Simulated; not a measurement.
# Hyperfine shifts in KCrF3 from spin-polarised DFT

Wanted: contact shifts and dipolar anisotropies of 19F and 39K in paramagnetic KCrF3 at 298 K.

Method: DFT, r2SCAN, plane-wave PAW, default files (PAW set soft_2), collinear spin, scalar-relativistic.

## 1. Starting point

Symmetry: Ibam, No. 72, orthorhombic system. Conventional cell: a = 5.968 Å, b = 5.991 Å, c = 8.077 Å, α = 90.00°, β = 90.00°, γ = 90.00°. Nearest to Cr lie 6 F at 1.96 to 2.28 Å. Nearest to K lie 12 F at 2.80 to 3.06 Å. Nearest to F lie 2 Cr at 2.02 Å and 4 K at 2.98 to 3.00 Å. Nearest to F lie 2 Cr at 1.96 to 2.28 Å and 4 K at 2.80 to 3.06 Å. Farther neighbours and most contacts between anions are not listed.

As a file:

```cif
data_structure
_symmetry_space_group_name_H-M 'P 1'
_symmetry_Int_Tables_number 1
_cell_length_a 5.8471
_cell_length_b 5.8471
_cell_length_c 5.8471
_cell_angle_alpha 118.622
_cell_angle_beta 118.361
_cell_angle_gamma 92.634
_cell_volume 144.41
loop_
_atom_site_label
_atom_site_type_symbol
_atom_site_fract_x
_atom_site_fract_y
_atom_site_fract_z
_atom_site_occupancy
Cr1 Cr 0.50000 0.00000 0.50000 1
Cr2 Cr 0.00000 0.50000 0.50000 1
K3 K 0.25000 0.25000 0.00000 1
K4 K 0.75000 0.75000 0.00000 1
F5 F 0.25000 0.75000 0.50000 1
F6 F 0.75000 0.25000 0.50000 1
F7 F 0.28926 0.74823 0.03750 1
F8 F 0.71074 0.25177 0.96250 1
F9 F 0.21074 0.24823 0.45897 1
F10 F 0.78926 0.75177 0.54103 1
```

The cell is a computed entry of the Materials Project; it need not be the form that is stable at ambient conditions. The atoms were relaxed beforehand at this level of theory at fixed cell, with all moments parallel.

## 2. The ferromagnetic state

With all Cr moments parallel, the spin density at each nucleus is that of the fully magnetised paramagnet.

The input, input.yaml:

```yaml
crystal:
  lattice:
    - [-2.98420982, 2.99568479, 4.03840242]
    - [2.98420982, -2.99568479, 4.03840242]
    - [2.98420982, 2.99568479, -4.03840242]
  atoms:
    - { symbol: Cr, position: [0.5, 0.0, 0.5], spin: 4.0 }
    - { symbol: Cr, position: [0.0, 0.5, 0.5], spin: 4.0 }
    - { symbol: K, position: [0.25, 0.25, 0.0] }
    - { symbol: K, position: [0.75, 0.75, 0.0] }
    - { symbol: F, position: [0.25, 0.75, 0.5] }
    - { symbol: F, position: [0.75, 0.25, 0.5] }
    - { symbol: F, position: [0.2892613062, 0.7482345972, 0.0374959034] }
    - { symbol: F, position: [0.7107386938, 0.2517654028, 0.9625040966] }
    - { symbol: F, position: [0.2107386938, 0.2482345972, 0.458973291] }
    - { symbol: F, position: [0.7892613062, 0.7517654028, 0.541026709] }
magnetization:
  spin_polarized: true
kpoints:
  mp_grid: { grid: [5, 5, 5] }
scf:
  lower_state_search: "off"
  occupations: { method: fermi_dirac, width: 0.02 }
hamiltonian:
  xc: r2scan
output:
  efg:
    contact_densities: true
    quadrupole_moments_barn: { Cr: -0.15, K: 0.0603 }
  forces: false
  write_density: true
  write_potential: true
  elf: true
  volumetric_format: npy
```

The run is started by

```bash
$ dft run input.yaml --threads 4 --pin off --max-ram 8192MiB --backend cpu --events-out ev --progress --plain --runs-dir out
```

Numbers of over 12 decimals in the logs are rounded to 6 here.

What it wrote:

```text
[a pick of lines, long numbers rounded; other set-up, energy and force rows are left out]
Functional definition: r2SCAN
Crystal: 10 atoms, lattice volume = 144.409 Å³
Basis set: ecut = 500 eV, 3699 PW (Γ), exchange–correlation on 180×180×180 points (64 copies of the dense FFT grid, shifted against one another)
Symmetry: 8 space group operations
Magnetic group: BNS 72.539 (UNI 637), of the structure as read, at distance tolerance 5.2e-5 Å
k-points: 27 of 125
Functional: x = r2scan, c = r2scan; τ floored in thin density (d = 2e-4 eV/Å³)
SCF iter   1: F=-14688.348807 eV  HF=-14729.739653 eV  |F-HF|=4.14e1  |Δ(HF+E_count)|=         —  Δρ=1.20e-1 (↑1.20e-1 ↓7.87e-2)  dr2=4.49e1  dr2_τ=2.35e-1  dr2_m=1.68e0  M=8.000 μB ∫|m|=8.402 μB  β_m=0.30  ethr=3.10e-3  ⟨swp⟩=7.5  Hψ=12903  notcnv=0  defer=9
preconditioner: auto → Resta (q_TF=auto, 2.512 Å⁻¹)  ε∞=4.5  [insulator: Δε(μ)=0.083 eV  Ē_g=13.675 eV  σ=0.020 eV  W_gap=0.65  n_scr=42 (ndim 8)  ℏωp=25.5 eV  f_vac=0.007  D(μ)=0.74/eV (n_scr^D=0)  ε∞_Penn≈4.5]
SCF iter   2: F=-14718.402067 eV  HF=-14720.627409 eV  |F-HF|=2.23e0  |Δ(HF+E_count)|=    9.11e0  Δρ=4.00e-2 (↑4.00e-2 ↓1.97e-2)  dr2=3.88e0  dr2_τ=1.42e-1  dr2_m=5.20e-1  M=8.000 μB ∫|m|=8.211 μB  β_m=1.20  ethr=3.10e-3  ⟨swp⟩=3.7  Hψ=7159  notcnv=0  defer=319
SCF iter   3: F=-14719.674357 eV  HF=-14720.233331 eV  |F-HF|=5.59e-1  |Δ(HF+E_count)|=   3.94e-1  Δρ=1.82e-2 (↑1.66e-2 ↓1.82e-2)  dr2=1.67e0  dr2_τ=1.72e-2  dr2_m=5.14e-2  M=8.000 μB ∫|m|=8.117 μB  β_m=1.20  ethr=3.10e-3  ⟨swp⟩=3.4  Hψ=6418  notcnv=0  defer=313  κ⁻¹=1.0e0(r=1)
SCF iter   4: F=-14720.068786 eV  HF=-14720.251771 eV  |F-HF|=1.83e-1  |Δ(HF+E_count)|=   1.84e-2  Δρ=1.09e-2 (↑1.08e-2 ↓1.09e-2)  dr2=7.05e-1  dr2_τ=6.61e-3  dr2_m=7.75e-3  M=8.000 μB ∫|m|=8.092 μB  β_m=1.20  ethr=1.90e-3  ⟨swp⟩=3.3  Hψ=4764  notcnv=0  defer=295  κ⁻¹=2.2e-1(r=2)
SCF iter   5: F=-14720.232384 eV  HF=-14720.271384 eV  |F-HF|=3.90e-2  |Δ(HF+E_count)|=   1.96e-2  Δρ=5.67e-3 (↑5.15e-3 ↓5.67e-3)  dr2=1.90e-1  dr2_τ=2.17e-3  dr2_m=5.30e-4  M=8.000 μB ∫|m|=8.087 μB  β_m=1.20  ethr=8.01e-4  ⟨swp⟩=3.4  Hψ=6144  notcnv=0  defer=283  κ⁻¹=4.0e-2(r=3)
SCF iter   6: F=-14720.271600 eV  HF=-14720.274644 eV  |F-HF|=3.04e-3  |Δ(HF+E_count)|=   3.26e-3  Δρ=2.86e-3 (↑2.86e-3 ↓2.82e-3)  dr2=3.79e-2  dr2_τ=8.54e-4  dr2_m=2.64e-4  M=8.000 μB ∫|m|=8.088 μB  β_m=1.20  ethr=2.16e-4  ⟨swp⟩=3.5  Hψ=6452  notcnv=0  defer=275  κ⁻¹=2.7e-3(r=4)
SCF iter   7: F=-14720.276044 eV  HF=-14720.274742 eV  |F-HF|=1.30e-3  |Δ(HF+E_count)|=   9.80e-5  Δρ=1.26e-3 (↑1.26e-3 ↓1.19e-3)  dr2=6.66e-3  dr2_τ=1.65e-4  dr2_m=1.66e-4  M=8.000 μB ∫|m|=8.085 μB  β_m=1.20  ethr=4.31e-5  ⟨swp⟩=3.8  Hψ=5265  notcnv=0  defer=275  κ⁻¹=1.2e-3(r=5)
SCF iter   8: F=-14720.277416 eV  HF=-14720.276076 eV  |F-HF|=1.34e-3  |Δ(HF+E_count)|=   1.33e-3  Δρ=5.87e-4 (↑5.87e-4 ↓5.23e-4)  dr2=9.58e-4  dr2_τ=3.69e-5  dr2_m=1.23e-5  M=8.000 μB ∫|m|=8.086 μB  β_m=1.20  ethr=7.57e-6  ⟨swp⟩=2.8  Hψ=5092  notcnv=0  defer=275  κ⁻¹=5.3e-4(r=6)
SCF iter   9: F=-14720.277667 eV  HF=-14720.277148 eV  |F-HF|=5.19e-4  |Δ(HF+E_count)|=   1.07e-3  Δρ=3.91e-4 (↑3.91e-4 ↓3.53e-4)  dr2=3.44e-4  dr2_τ=1.56e-5  dr2_m=2.68e-6  M=8.000 μB ∫|m|=8.086 μB  β_m=1.20  ethr=1.09e-6  ⟨swp⟩=2.0  Hψ=5352  notcnv=0  defer=275  κ⁻¹=3.1e-5(r=7)
SCF iter  10: F=-14720.277717 eV  HF=-14720.277689 eV  |F-HF|=2.88e-5  |Δ(HF+E_count)|=   5.40e-4  Δρ=1.47e-4 (↑1.41e-4 ↓1.47e-4)  dr2=6.93e-5  dr2_τ=2.23e-6  dr2_m=1.01e-6  M=8.000 μB ∫|m|=8.087 μB  β_m=1.20  ethr=3.91e-7  ⟨swp⟩=2.0  Hψ=4848  notcnv=0  defer=275  κ⁻¹=1.1e-5(r=8)
SCF iter  11: F=-14720.277877 eV  HF=-14720.277866 eV  |F-HF|=1.04e-5  |Δ(HF+E_count)|=   1.78e-4  Δρ=5.51e-5 (↑4.40e-5 ↓5.51e-5)  dr2=7.08e-6  dr2_τ=2.52e-7  dr2_m=2.48e-7  M=8.000 μB ∫|m|=8.087 μB  β_m=1.20  ethr=7.88e-8  ⟨swp⟩=2.0  Hψ=5016  notcnv=0  defer=275  κ⁻¹=1.4e-5(r=8)
SCF iter  12: F=-14720.277880 eV  HF=-14720.277874 eV  |F-HF|=6.38e-6  |Δ(HF+E_count)|=   7.46e-6  Δρ=2.93e-5 (↑2.93e-5 ↓2.87e-5)  dr2=1.88e-6  dr2_τ=8.26e-8  dr2_m=1.28e-8  M=8.000 μB ∫|m|=8.087 μB  β_m=1.20  ethr=8.04e-9  ⟨swp⟩=2.0  Hψ=5082  notcnv=0  defer=275  κ⁻¹=3.6e-6(r=8)
SCF iter  13: F=-14720.277881 eV  HF=-14720.277879 eV  |F-HF|=2.26e-6  |Δ(HF+E_count)|=   4.98e-6  Δρ=1.89e-5 (↑1.89e-5 ↓1.75e-5)  dr2=8.98e-7  dr2_τ=3.14e-8  dr2_m=2.77e-9  M=8.000 μB ∫|m|=8.087 μB  β_m=1.20  ethr=2.13e-9  ⟨swp⟩=2.0  Hψ=4802  notcnv=0  defer=275  κ⁻¹=1.7e-6(r=8)
SCF iter  14: F=-14720.277881 eV  HF=-14720.277881 eV  |F-HF|=5.90e-8  |Δ(HF+E_count)|=   2.49e-6  Δρ=6.99e-6 (↑5.93e-6 ↓6.99e-6)  dr2=2.12e-7  dr2_τ=3.73e-9  dr2_m=2.07e-9  M=8.000 μB ∫|m|=8.087 μB  β_m=1.20  ethr=1.02e-9  ⟨swp⟩=2.0  Hψ=5039  notcnv=0  defer=275  κ⁻¹=1.9e-6(r=8)
SCF iter  15: F=-14720.277881 eV  HF=-14720.277881 eV  |F-HF|=2.84e-8  |Δ(HF+E_count)|=   9.32e-8  Δρ=3.58e-6 (↑3.58e-6 ↓2.58e-6)  dr2=6.29e-8  dr2_τ=8.60e-10  dr2_m=1.69e-9  M=8.000 μB ∫|m|=8.087 μB  ethr=1.14e-10  ⟨swp⟩=10.9  Hψ=11728  notcnv=0
SCF 1 converged in 15 iterations: F = -14720.277881 eV  dr2 = 6.29e-8
SCF converged after 15 iterations
Magnetization: 8.0000 μB (48.0000 up, 40.0000 down)
Absolute magnetization: 8.0943 μB (∫|ρ↑−ρ↓|, with the PAW one-centre terms)
Per-site moments (μB) at R_I (Å): [(3.102448, 0.809607), (3.102448, 0.809607), (0.00164261, 1.156944), (0.00164261, 1.156944), (0.027059, 0.832920), (0.027059, 0.832920), (0.035322, 0.809607), (0.035322, 0.809607), (0.035322, 0.809607), (0.035322, 0.809607)]
Free energy (F): -14720.277881 eV
Fermi energy:    8.363789 eV
--- PAW observables at the nuclei: V_zz in 10²¹ V/m², potentials from the cell's mean, atoms counted from 1 ---
  atom   1  Cr V_zz =    -4.582872   η = 0.4835   by run symmetry: allowed   C_q = +16.6220 MHz
            electrostatic potential = -2856.057023 V   contact ρ = 76225.999094 e/Å³   contact ρ_s (e/Å³): all electrons -2.446653, valence +5.260979
  atom   2  Cr V_zz =    -4.582872   η = 0.4835   by run symmetry: allowed   C_q = +16.6220 MHz
            electrostatic potential = -2856.057023 V   contact ρ = 76225.999094 e/Å³   contact ρ_s (e/Å³): all electrons -2.446653, valence +5.260979
  atom   3  K  V_zz =    -0.493768   η = 0.6683   by run symmetry: allowed   C_q = -0.7199 MHz
            electrostatic potential = -2065.118173 V   contact ρ = 34722.563499 e/Å³   contact ρ_s (e/Å³): all electrons +0.011814, valence +0.012367
  atom   4  K  V_zz =    -0.493768   η = 0.6683   by run symmetry: allowed   C_q = -0.7199 MHz
            electrostatic potential = -2065.118173 V   contact ρ = 34722.563499 e/Å³   contact ρ_s (e/Å³): all electrons +0.011814, valence +0.012367
  atom   5  F  V_zz =    +8.351737   η = 0.0231   by run symmetry: allowed
            electrostatic potential = -737.016031 V   contact ρ = 3119.304237 e/Å³   contact ρ_s (e/Å³): all electrons +0.225608, valence +0.311944
  atom   6  F  V_zz =    +8.351737   η = 0.0231   by run symmetry: allowed
            electrostatic potential = -737.016031 V   contact ρ = 3119.304237 e/Å³   contact ρ_s (e/Å³): all electrons +0.225608, valence +0.311944
  atom   7  F  V_zz =    +6.773067   η = 0.0586   by run symmetry: allowed
            electrostatic potential = -737.451078 V   contact ρ = 3120.045990 e/Å³   contact ρ_s (e/Å³): all electrons +0.931548, valence +1.050756
  atom   8  F  V_zz =    +6.773067   η = 0.0586   by run symmetry: allowed
            electrostatic potential = -737.451078 V   contact ρ = 3120.045990 e/Å³   contact ρ_s (e/Å³): all electrons +0.931548, valence +1.050756
  atom   9  F  V_zz =    +6.773067   η = 0.0586   by run symmetry: allowed
            electrostatic potential = -737.451078 V   contact ρ = 3120.045990 e/Å³   contact ρ_s (e/Å³): all electrons +0.931548, valence +1.050756
  atom  10  F  V_zz =    +6.773067   η = 0.0586   by run symmetry: allowed
            electrostatic potential = -737.451078 V   contact ρ = 3120.045990 e/Å³   contact ρ_s (e/Å³): all electrons +0.931548, valence +1.050756
--- Band table (eV; the first three rows and the last of 54) ---
  k-point 0 ↑: bands = ["-68.0320", "-68.0316", "-38.3587", "-38.3448", "-38.2981", "-38.2979", "-38.2110", "-38.2109", "-24.5366", "-24.5040", "-19.0344", "-18.7791", "-18.5109", "-18.3886", "-18.3520", "-18.3439", "-7.3760", "-7.3671", "-7.3647", "-7.2655", "-7.2574", "-7.2183", "-1.2677", "-0.2044", "-0.0143", "0.0493", "0.0826", "0.0894", "0.1871", "0.2335", "0.4607", "1.3877", "1.4171", "1.5914", "1.7335", "1.7445", "1.7848", "1.8930", "1.9247", "1.9908", "5.8430", "5.8661", "6.1306", "6.8894", "6.9038", "6.9425", "7.3603", "7.4924", "9.2372", "10.1178", "10.2190", "12.9323", "12.9759", "13.0759", "13.1467", "13.1606", "15.3345", "15.5020"]
  k-point 1 ↑: bands = ["-68.0319", "-68.0317", "-38.3587", "-38.3447", "-38.2980", "-38.2979", "-38.2110", "-38.2109", "-24.5323", "-24.5061", "-19.0239", "-18.7817", "-18.4924", "-18.4286", "-18.3538", "-18.3434", "-7.3547", "-7.3484", "-7.3116", "-7.2643", "-7.2511", "-7.2097", "-1.1790", "-0.1532", "-0.0313", "-0.0280", "0.0159", "0.1900", "0.2250", "0.3596", "0.5915", "1.2192", "1.3390", "1.4834", "1.4876", "1.6232", "1.6788", "1.8117", "1.8196", "1.9615", "5.8569", "6.0130", "6.2939", "6.7912", "6.8288", "6.9284", "7.4389", "7.6891", "9.1926", "10.1657", "10.3901", "13.1360", "13.2243", "13.3186", "13.5208", "13.5257", "15.0127", "15.2431"]
  k-point 2 ↑: bands = ["-68.0319", "-68.0317", "-38.3588", "-38.3446", "-38.2981", "-38.2980", "-38.2109", "-38.2109", "-24.5254", "-24.5095", "-19.0091", "-18.7858", "-18.4870", "-18.4594", "-18.3594", "-18.3462", "-7.3198", "-7.3197", "-7.2652", "-7.2381", "-7.2213", "-7.1958", "-1.0808", "-0.2324", "-0.1841", "-0.0974", "0.0720", "0.2667", "0.4583", "0.7091", "0.7751", "0.9201", "1.1864", "1.2986", "1.3323", "1.4670", "1.4924", "1.5535", "1.6367", "1.9516", "5.8631", "6.2217", "6.5464", "6.6245", "6.7351", "6.9266", "7.4249", "7.6931", "8.9162", "10.2000", "11.7211", "13.1829", "13.5123", "13.6347", "14.2146", "14.3777", "14.3822", "15.1088"]
  k-point 26 ↓: bands = ["-63.1890", "-63.1889", "-34.0385", "-34.0378", "-33.6156", "-33.5852", "-32.6405", "-32.6398", "-24.5157", "-24.5152", "-18.9071", "-18.6951", "-18.5221", "-18.3173", "-18.2569", "-18.2540", "-7.2997", "-7.2774", "-7.2669", "-7.2409", "-7.2260", "-7.1695", "-0.6442", "-0.2429", "0.2966", "0.3557", "0.5162", "0.6502", "0.6577", "0.6687", "0.8496", "1.1264", "1.1421", "1.3036", "1.4442", "1.5712", "1.5944", "1.6627", "1.8051", "2.0533", "11.0375", "11.0563", "11.1863", "11.2052", "11.4528", "11.5134", "11.6573", "11.8781", "12.0666", "12.7239", "12.7756", "13.5623", "14.0281", "14.0288", "14.3748", "14.7554", "14.7946", "15.1874"]
```

The job ended after 29 s (4 threads of Arm Neoverse V1, shared host; peak memory 1.2 GiB).

The cell holds 8.00 μB on 2 Cr, so S = 2.00. The contact field is B = (2μ₀/3) μB ρ_s, 7.769 T for 1 e/Å³, and A_iso = γB/(2πS) sums over all ions. The valence part leaves out the polarisation of the shells that the files keep in the core (H has none; for Li and Na most or all inner electrons count as valence):

| site | atom | atoms in cell | links to Cr | field (T) | valence part (T) | A_iso (MHz) |
| --- | --- | --- | --- | --- | --- | --- |
| F(1) | 5 | 2 | bonded to 2 Cr at 2.02 Å | 1.75 | 2.42 | 35.1 |
| F(2) | 7 | 4 | bonded to 2 Cr at 1.96 to 2.28 Å | 7.24 | 8.16 | 145 |
| K | 3 | 2 | 8 Cr through links of 84 to 90° (20) and 97° (4) | 0.0918 | 0.0961 | 0.0913 |

[end of part 1 of 2]

[Logs are printed without paths, hosts, clocks, repeated set-up lines and the standing remarks that a program may print on its own settings, such as how far it seeks lower states.]

[Hosts, paths, dates, database ids (printed as entryN), source tags and the programs' standing remarks are cut or masked in the printed files.]
